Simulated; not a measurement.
# Deformation potentials of NaCaLaF6 (P3) by GW, part 3 of 3

Wanted: gap changes of NaCaLaF6 (P3) under several strains (per length; ions relaxed at each).

A semilocal functional, HSE06 and G0W0, plane waves, PAW. Known limits of the many-body steps: not at the basis limit; f levels unsure; no spin-orbit coupling; coarse k mesh.

So far. Step 20 (Biaxial in xy +1.5 %: G0W0): The gap on the mesh goes from 6.34 eV to 13.02 eV, a correction of +6.68 eV, though a band edge has moved to another state. The program marks an edge row as in doubt. Step 21 (Biaxial in xy +1.5 %: HSE06): The gap stands +2.83 eV against PBE, and the conduction bottom moves to Γ.

### Step 23. Uniaxial along x +2.0 %: PBE

input.yaml

```yaml
crystal:
  lattice:
    - [6.2916913685, 0.0, 0.0]
    - [-3.1458456843, 5.3419260372, 0.0]
    - [0.0, 0.0, 3.787766]
  atoms:
    - { symbol: Na, position: [0.0011387167, 0.0012274761, 0.0179869718] }
    - { symbol: Ca, position: [0.3331625024, 0.6653936348, 0.2580578949] }
    - { symbol: La, position: [0.6668427212, 0.3340903304, 0.7395009734] }
    - { symbol: F, position: [0.6099035791, 0.9174847591, 0.753114555] }
    - { symbol: F, position: [0.3065797958, 0.3861467887, 0.7528533238] }
    - { symbol: F, position: [0.0810362674, 0.6943044717, 0.7524486078] }
    - { symbol: F, position: [0.3940625723, 0.0805282486, 0.2419408473] }
    - { symbol: F, position: [0.688738425, 0.6091928323, 0.2420028162] }
    - { symbol: F, position: [0.91853542, 0.3116314584, 0.2420930098] }
kpoints:
  mp_grid: { grid: [6, 6, 6] }
  band_path:
    path:
      - [0.0, 0.0, 0.0]
      - [0.5, 0.0, 0.0]
      - [0.33333333, 0.33333333, 0.0]
      - [0.0, 0.0, 0.5]
      - [0.5, 0.0, 0.5]
      - [0.33333333, 0.33333333, 0.5]
      - [0.5, 0.0, 0.4]
    npoints: 1
hamiltonian:
  xc: pbe
  pseudopotentials: { kind: paw, paw: { folder: soft_1 } }
scf:
  occupations: { method: fermi_dirac, width: 0.02 }
  n_extra_bands: 7
output:
  eigenvalues: true
  forces: true
  stress: true
```

Started as:

```console
dft run input.yaml --threads 2 --pin off --max-ram 92160MiB --backend cuda --events-out ev --progress --plain --runs-dir out --devices 1 --max-vram 13GiB
```

Elapsed: 18 s, on 1 × NVIDIA H100 80GB HBM3 (shared by 6 runs) with 2 threads of AMD EPYC 7R13 (Zen 3), shared host; peak memory 1 GiB.

This step gave:

| Quantity | Value |
| --- | --- |
| pressure | -1.486 GPa |
| gap | 6.375 eV |
| valence top at | Γ |
| conduction bottom at | A |
| least direct gap | 6.413 eV |

The gap is indirect, with the least direct gap 0.04 eV higher.

### Step 24. Uniaxial along x +2.0 %: G0W0

This step: G0W0 on PBE, plane waves, PAW; PAW set soft_1.

input.yaml, the sections that differ from step 23:

```yaml
kpoints:
  mp_grid: { grid: [3, 3, 4] }
scf:
  occupations: { method: fixed }
gw:
  n_empty_bands: 469
  ecut_chi: 140
  qp_bands: [v3, c3]
  qp_kpoints: band_edges
  screening: { model: contour_deformation }
# crystal, hamiltonian: as in step 23
# output: removed
```

The job ended after 44 s (1 × NVIDIA H100 80GB HBM3 (shared by 6 runs) with 2 threads; peak memory 2 GiB; 67 s of CPU time).

Numbers from this step:

```yaml
bands_summed: 505
rpa_eps_infinity_on_this_mesh_eigenvalues: 2.297, 2.301, 2.383
plane_waves_in_the_screening_matrix: 463
g0w0_gap_on_the_mesh: 13.06 eV
k_of_the_valence_top: 0, 0, 0
k_of_the_conduction_bottom: 0, 0, 0
starting_gap_on_the_mesh: 6.374 eV
least_direct_g0w0_gap_on_the_computed_points: 13.06 eV
```

The gap on the mesh goes from 6.37 eV to 13.06 eV, a correction of +6.69 eV, though a band edge has moved to another state. The program marks an edge row as in doubt.

### Step 25. Uniaxial along x +2.0 %: HSE06

This step: DFT, HSE06, plane waves, PAW; PAW set soft_1.

input.yaml, as its differences from that of step 24:

```diff
@@ -17,4 +17,14 @@
   mp_grid: { grid: [3, 3, 4] }
+  band_path:
+    path:
+      - [0.0, 0.0, 0.0]
+      - [0.5, 0.0, 0.0]
+      - [0.33333333, 0.33333333, 0.0]
+      - [0.0, 0.0, 0.5]
+      - [0.5, 0.0, 0.5]
+      - [0.33333333, 0.33333333, 0.5]
+      - [0.5, 0.0, 0.4]
+    npoints: 1
 hamiltonian:
-  xc: pbe
+  xc: hse06
   pseudopotentials: { kind: paw, paw: { folder: soft_1 } }
@@ -22,7 +32,4 @@
   occupations: { method: fixed }
-gw:
-  n_empty_bands: 469
-  ecut_chi: 140
-  qp_bands: [v3, c3]
-  qp_kpoints: band_edges
-  screening: { model: contour_deformation }
+  n_extra_bands: 7
+output:
+  eigenvalues: true
```

The job ended after 34 s (1 × NVIDIA H100 80GB HBM3 (shared by 6 runs) with 2 threads; peak memory 1.4 GiB; 34 s of CPU time).

Numbers from this step:

- gap: 9.237 eV
- valence top at: Γ
- conduction bottom at: Γ
- least direct gap: 9.237 eV

The gap stands +2.86 eV against PBE, and the conduction bottom moves to Γ.

### Step 26. Gaps under strain

Gaps in eV; G0W0 is the start's gap plus the shift on one mesh and one count of bands for all cells.

| strain | PBE | G0W0@PBE | HSE06 | change, PBE | change, G0W0@PBE | change, HSE06 |
| --- | --- | --- | --- | --- | --- | --- |
| unstrained | 6.45 | 13.16 | 9.38 | - | - | - |
| hydrostatic -1.5 % | 6.60 | 13.34 | 9.66 | +0.147 | +0.189 | +0.284 |
| uniaxial along z +0.5 % | 6.44 | 13.13 | 9.35 | −0.011 | −0.025 | −0.032 |
| biaxial in xy +1.5 % | 6.34 | 13.02 | 9.17 | −0.113 | −0.139 | −0.211 |
| uniaxial along x +2.0 % | 6.37 | 13.06 | 9.24 | −0.075 | −0.093 | −0.141 |

### Step 27. Summary of results

```
unstrained              : PBE 6.45, G0W0@PBE 13.16, HSE06 9.38 eV
hydrostatic -1.5 %      : PBE 6.60, G0W0@PBE 13.34, HSE06 9.66 eV
uniaxial along z +0.5 % : PBE 6.44, G0W0@PBE 13.13, HSE06 9.35 eV
biaxial in xy +1.5 %    : PBE 6.34, G0W0@PBE 13.02, HSE06 9.17 eV
uniaxial along x +2.0 % : PBE 6.37, G0W0@PBE 13.06, HSE06 9.24 eV
```

In words: Hydrostatic -1.5 %: the G0W0@PBE gap changes by +0.19 eV. Uniaxial along z +0.5 %: the G0W0@PBE gap changes by under 0.03 eV, which these settings can't resolve. Biaxial in xy +1.5 %: the G0W0@PBE gap changes by −0.14 eV. Uniaxial along x +2.0 %: the G0W0@PBE gap changes by −0.09 eV. The slope for hydrostatic strain is −0.126 eV for each per cent, between hydrostatic -1.5 % and unstrained. The slope for biaxial xy strain is −0.093 eV for each per cent, between unstrained and biaxial in xy +1.5 %. The slope for uniaxial x strain is −0.047 eV for each per cent, between unstrained and uniaxial along x +2.0 %. PBE misses the unstrained G0W0@PBE gap by −6.71 eV but its changes by 0.041 eV at most. HSE06 misses the unstrained G0W0@PBE gap by −3.78 eV but its changes by 0.095 eV at most. Levels are read on the mesh, at the zone's corners and at the band edges found on the unstrained path, so a valley that moves off them is missed. The count of screening plane waves jumps between cells, which leaves noise of a few hundredths of an eV in G0W0. The 3×3×4 mesh is coarse for this cell (its supercell is 15 Å along the shortest edge). The RPA ε∞ on it, from the PBE start, is 2.31 and 2.40; such meshes misread the long-range screening, most where the gap is narrow. Empty 4f levels lie among the conduction bands. Their place in the start is unsure; it enters the screening, and the edge itself where they lie low. The many-body steps are scalar-relativistic: spin-orbit coupling is not in them. The program marks a band-edge row as in doubt, so the gap is less sure than its digits.

[Paths, hosts, dates, memory and timing lines, banners, echoed tables and standing remarks are left out of the program output.]

[Logs are printed without paths, hosts, clocks, repeated set-up lines and the standing remarks that a program may print on its own settings, such as how far it seeks lower states.]

[Runs of the session that timed out or met a known fault of the program may be left out.]

[Cells called generated may have been cut or substituted from an entry of the Crystallography Open Database or the Materials Project.]

[Hosts, paths, dates, database ids (printed as entryN), source tags and the programs' standing remarks are cut or masked in the printed files.]
